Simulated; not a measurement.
# V_O (site 2) in Sc2Si2O7 (C2/m), charge +1, part 2 of 2

Aim: the structure, spin and electronic states of V_O (site 2) in Sc2Si2O7 (C2/m) with charge +1. The model is a cell of 88 host atoms with 1 O taken out.

Plane-wave PAW DFT, PBEsol; relaxation and single points of a defect supercell at fixed charge in a uniform background.

So far: The starting structure; Relaxation, PBEsol.

## (3) Single point

Level of this step: plane-wave PAW DFT, PBEsol; single point of a charged defect supercell on the structure relaxed with PBEsol.

This run also reports how far each state near the gap is spread, and the spin density at the nuclei.

qp1_M1.point/input.yaml

```yaml
crystal:
  checkpoint: "../qp1_M1.relax.run"
  host: checkpoint
total_charge: 1
basis:
  ecutwfc: 420
  xc_grid: 2
hamiltonian:
  xc: pbesol
kpoints:
  mp_grid: { grid: [1, 1, 1], shift: [0.25, 0.25, 0.25] }
magnetization:
  spin_polarized: true
  initial_magnetization: 1
  spin_locking: { lock_magnetization: hard }
scf:
  occupations: { method: fixed }
  max_iter: 80
output:
  forces: true
  eigenvalues: true
  charged_corrections:
    epsilon: [[3.73, 0.0, 0.05], [0.0, 3.63, 0.0], [0.05, 0.0, 3.43]]
    static_epsilon: [[12.14, 0.0, -0.56], [0.0, 10.01, 0.0], [-0.56, 0.0, 9.26]]
    defect_position: [0.5, 0.5, 0.25]
  eigenstates: { localisation: true }
  populations: true
  efg: {}
checkpoint:
  read: "../qp1_M1.relax.run"
  write: "../qp1_M1.point.run"
  compress: false
  write_wavefunctions: false
  write_every: 100000
```

Started as:

```console
$ dft run input.yaml --threads 4 --pin off --max-ram 6594MiB --backend cpu --events-out ev --progress --plain --runs-dir out
```

Numbers of over 12 decimals in the logs are rounded to 6 here.

What it wrote:

```text
[...]
crystal.checkpoint: the structure is that of <dir>, a `relax` run, at its step 7: its result, under pbesol at a charge of 1 e; 87 atoms read, 0 with a starting moment; crystal.structure_sha256 for this input is
[...]
Crystal: 87 atoms, lattice volume = 1007.894 Å³
Basis set: ecut = 420 eV, 19713 PW (Γ), exchange–correlation on 144×144×128 points (8 copies of the dense FFT grid, shifted against one another)
Bands: 372, of which v1, the nominal top of the filled ones, is band 285 counted from 1 (284 counted from 0)
Symmetry: 1 space group operations
[...]
k-points: 1
[...]
Stability of the state it starts from, as read at its close in the collinear treatment: not read negative (Ritz values of 1 − χ₀K, real part plus size of imaginary part, from 1.0 to 1.2, by its mixing steps under no symmetry); [...]
Starting moments: Σ|m| = 1 μB on 87 of 87 sites; this step starts from the density that it was given
[...]
SCF iter   1: F=—  HF=-74719.231541 eV  |F-HF|=—  |Δ(HF+E_count)|=         —  Δρ=6.99e-7 (↑6.99e-7 ↓6.98e-7)  dr2=1.97e-8  dr2_m=2.23e-10  M=1.000 μB ∫|m|=1.043 μB  β_m=0.30  ethr=1.09e-11  ⟨swp⟩=3.5  Hψ=1790  notcnv=0
[...]
SCF iter   2: F=-74719.231541 eV  HF=-74719.231541 eV  |F-HF|=9.75e-9  |Δ(HF+E_count)|=   4.73e-9  Δρ=4.83e-7 (↑4.79e-7 ↓4.83e-7)  dr2=1.08e-8  dr2_m=1.23e-10  M=1.000 μB ∫|m|=1.043 μB  ethr=3.46e-12  ⟨swp⟩=2.0  Hψ=1179  notcnv=0
SCF 1 converged in 2 iterations: F = -74719.231541 eV  dr2 = 1.08e-8
[...]
SCF converged after 2 iterations
[...]
Magnetization: 1.0000 μB (285.0000 up, 284.0000 down)
Absolute magnetization: 1.0472 μB (∫|ρ↑−ρ↓|, with the PAW one-centre terms)
[...]
Per-site moments (μB) at R_I (Å): [(0.00214221, 0.848782), (0.00213955, 0.848775), (-3.871866775932105e-5, 0.669275), [... 84 left out ...]
Free energy (F): -74719.231541 eV
[...]
Internal energy: -74719.231541 eV  (E = F + TS)
E sigma→0 (E₀):  -74719.231541 eV
Fermi energy:    7.500485 (↑ 7.500485, ↓ 6.022891) eV
[...]
--- Forces (eV/Å), atoms counted from 1 ---
  atom   1  Sc    -0.00035624    -0.00899093    -0.00016212
  atom   2  Sc     0.00299147     0.00556453     0.00191843
  [... 1 atom left out ...]
  atom   4  Si    -0.00412324    -0.00047818     0.00543340
  atom   5  O     -0.00717126    -0.00873122    -0.00269655
  [... 2 atoms left out ...]
  atom   8  O     -0.00636708     0.01003172    -0.00030756
  [... 1 atom left out ...]
  atom  10  O      0.00123778    -0.00205914    -0.00631987
  [... 16 atoms left out ...]
  atom  27  O     -0.00049567     0.00267687     0.00139261
  [... 24 atoms left out ...]
  atom  52  O     -0.00149784    -0.00129085     0.00208635
  [... 16 atoms left out ...]
  atom  69  Si     0.00556477     0.00020075     0.00379288
  [... 2 atoms left out ...]
  atom  72  O      0.00871672    -0.00262069    -0.00282962
  atom  73  O      0.00746798     0.00376908    -0.00483087
  [... 2 atoms left out ...]
  atom  76  O     -0.00231696    -0.00016876     0.00839616
  [... 11 atoms left out ...]
  max |Σ_I F_I| component: 1.72e-5 eV/Å
--- PAW observables at the nuclei: V_zz in 10²¹ V/m², potentials from the cell's mean, atoms counted from 1 ---
  [... 6 lines on atoms farther from the defect left out ...]
  atom   4  Si V_zz =    +7.891673   η = 0.0820   by run symmetry: allowed
            electrostatic potential = -1358.146132 V   contact ρ = 12755.744874 e/Å³   contact ρ_s (e/Å³): all electrons +1.548246, valence +1.561035
  atom   5  O  V_zz =    +5.473919   η = 0.6765   by run symmetry: allowed
[...]
atom   8  O  V_zz =    +5.472212   η = 0.6769   by run symmetry: allowed
[...]
atom  10  O  V_zz =    +5.787257   η = 0.2841   by run symmetry: allowed
[...]
atom  27  O  V_zz =    +4.808684   η = 0.2520   by run symmetry: allowed
[...]
atom  52  O  V_zz =    +4.807797   η = 0.2517   by run symmetry: allowed
[...]
atom  69  Si V_zz =    +7.860967   η = 0.0783   by run symmetry: allowed
[...]
atom  72  O  V_zz =    +5.474472   η = 0.6755   by run symmetry: allowed
[...]
atom  73  O  V_zz =    +5.473198   η = 0.6756   by run symmetry: allowed
[...]
atom  76  O  V_zz =    +5.789768   η = 0.2829   by run symmetry: allowed
[...]
F Makov-Payne    = n/a  (the rows are of the electrons' constant alone; dft place-levels tells what screens the charge)
[...]
--- Band table (eV) ---
[...]
--- Löwdin populations: 87 sites ---
  site symbol       q [e]    m [muB]
     0     Sc      9.7015     0.0053
     1     Sc      9.7015     0.0053
  [... 1 atom left out ...]
     3     Si      2.5755     0.2830
     4      O      6.7446     0.0444
  [... 2 atoms left out ...]
     7      O      6.7446     0.0444
  [... 1 atom left out ...]
     9      O      6.7300     0.0600
  [... 16 atoms left out ...]
    26      O      6.7474     0.0004
  [... 24 atoms left out ...]
    51      O      6.7474     0.0004
  [... 16 atoms left out ...]
    68     Si      2.5763     0.2841
  [... 2 atoms left out ...]
    71      O      6.7446     0.0446
    72      O      6.7447     0.0445
  [... 2 atoms left out ...]
    75      O      6.7300     0.0601
  [... 11 atoms left out ...]
  spilling = 0.007930 (of n_electrons = 569.000000)
```

Wall time 47 s (4 threads of Arm Neoverse V2, shared host); peak memory 3.5 GiB.

States next to the filling edge at the first k-point, on the run's own zero (eigenstates.tsv). The participation number counts the atoms that a state is spread over, of 87; bands count from 0.

```csv
spin,band,energy (eV),occupation,participation,largest share on,share
down,278,5.837,1.00,35.2,O50,0.04
down,279,5.891,1.00,19.6,O66,0.08
down,280,5.920,1.00,10.8,O22,0.15
down,281,5.929,1.00,11.4,O44,0.13
down,282,5.983,1.00,10.8,O32,0.14
down,283,6.023,1.00,25.9,O54,0.07
down,284,8.616,0.00,6.6,Si69,0.25
down,285,10.659,0.00,25.3,Sc12,0.06
down,286,10.785,0.00,13.4,Sc67,0.13
down,287,10.842,0.00,16.4,Sc77,0.11
down,288,10.850,0.00,20.9,Sc34,0.08
up,279,5.890,1.00,19.5,O66,0.08
up,280,5.918,1.00,10.7,O22,0.15
up,281,5.928,1.00,11.4,O44,0.13
up,282,5.982,1.00,10.8,O32,0.14
up,283,6.021,1.00,25.6,O54,0.07
up,284,7.500,1.00,7.2,Si69,0.23
up,285,10.649,0.00,26.0,Sc12,0.06
up,286,10.782,0.00,13.4,Sc67,0.13
up,287,10.838,0.00,16.3,Sc77,0.12
up,288,10.848,0.00,21.0,Sc34,0.08
up,289,10.941,0.00,20.6,Sc67,0.09
```

Under PBEsol at one point at (¼, ¼, ¼), the highest filled state is spin up, spread over 7 of 87 atoms, and the lowest empty one, 1.12 eV above it, is spin down, spread over 7 of 87 atoms.

Löwdin populations of the atoms near the centre, and their excess over far atoms of the same element, which can also hold differences between inequivalent host sites (the log counts sites from 0):

```csv
atom,distance from the centre (Å),electrons,excess
Si69,1.58,2.576,0.224
Si4,1.58,2.576,0.223
O76,2.37,6.730,-0.024
O10,2.38,6.730,-0.024
O5,2.52,6.745,-0.009
O72,2.52,6.745,-0.009
O73,2.52,6.745,-0.009
O8,2.52,6.745,-0.009
```

The largest moments in the atoms' spheres: O76 0.05, O10 0.05, O72 0.04, O73 0.04, O5 0.04, O8 0.04 μB.

Isotropic hyperfine couplings from the contact spin densities (Fermi contact term with core polarisation, no dipolar part), the largest:

| atom | isotope | distance from the centre (Å) | contact spin density (e/Å³) | A (MHz) |
| --- | --- | --- | --- | --- |
| Si69 | 29Si | 1.58 | 1.56 | -205.6 |
| Si4 | 29Si | 1.58 | 1.55 | -203.9 |
| O10 | 17O | 2.38 | 0.354 | -31.8 |
| O76 | 17O | 2.37 | 0.354 | -31.8 |
| O72 | 17O | 2.52 | 0.253 | -22.8 |
| O73 | 17O | 2.52 | 0.253 | -22.8 |
| O5 | 17O | 2.52 | 0.253 | -22.7 |
| O8 | 17O | 2.52 | 0.253 | -22.7 |
| Sc67 | 45Sc | 4.70 | 0.0423 | 6.8 |
| Sc68 | 45Sc | 4.70 | 0.0423 | 6.8 |

From the caveats of place-levels on the PBEsol run of this state at one point at (¼, ¼, ¼), each cut to its opening words:

- charge +1 (1 μB): how wide its charge is, is not read beside other atoms or cores, and a band state would take no correction
- charge +1 (1 μB): its displacements don't fall off away from the defect: farther atoms stand 0.021 Å off the host's places

## (4) Outcome

| Quantity | Value |
| --- | --- |
| charge | +1 |
| total moment | 1.00 μB, locked in the input |
| energy gained in the first finished relaxation of this state as set up | 6.75 eV, from the randomly displaced start |
| largest displacement from the ideal sites | 0.23 Å |
| atoms nearest to the centre | Si 1.58, Si 1.58, O 2.37, O 2.38, O 2.52, O 2.52, O 2.52, O 2.52 Å |
| highest filled state at the first k-point | spin up, spread over 7 of 87 atoms |
| lowest empty state at the first k-point | 1.12 eV above it, spin down, spread over 7 of 87 atoms |
| largest contact hyperfine coupling | -206 MHz (29Si, Si69) |

**Reading.** At charge +1 the cell relaxes by 6.75 eV from its start (a figure that depends in part on that start) in its first finished relaxation; after the last one (PBEsol) atoms stand up to 0.23 Å from the ideal sites; at the first k-point the highest filled state is spread over 7 of 87 atoms and the lowest empty one lies 1.12 eV above it. place-levels (PBEsol) holds charge +1 at 1 μB, and puts (+2/+1) at 4.35 eV (no change of the lowest state) and (+1/0) at 1.11 eV (no change of the lowest state) above the valence top, with a gap of 4.43 eV. The energy fell by 6.745 eV from the randomly displaced start; against the sites as typed, O10 ends farthest off, by 0.23 Å, once the mean shift is taken out. Limits: one k-point off the zone centre stands for the whole zone; PBEsol makes the gap too small and tends to spread out bound carriers.

[Logs are printed without paths, hosts, clocks, repeated set-up lines and the standing remarks that a program may print on its own settings, such as how far it seeks lower states.]

[Hosts, paths, dates, database ids (printed as entryN), source tags and the programs' standing remarks are cut or masked in the printed files.]

[A defect's name tells the site on which it was built; relaxed atoms can leave that site.]

[For some hosts the program warned that the k-mesh of the response run may be too coarse for force constants and the static dielectric constant; such warnings are not shown here.]
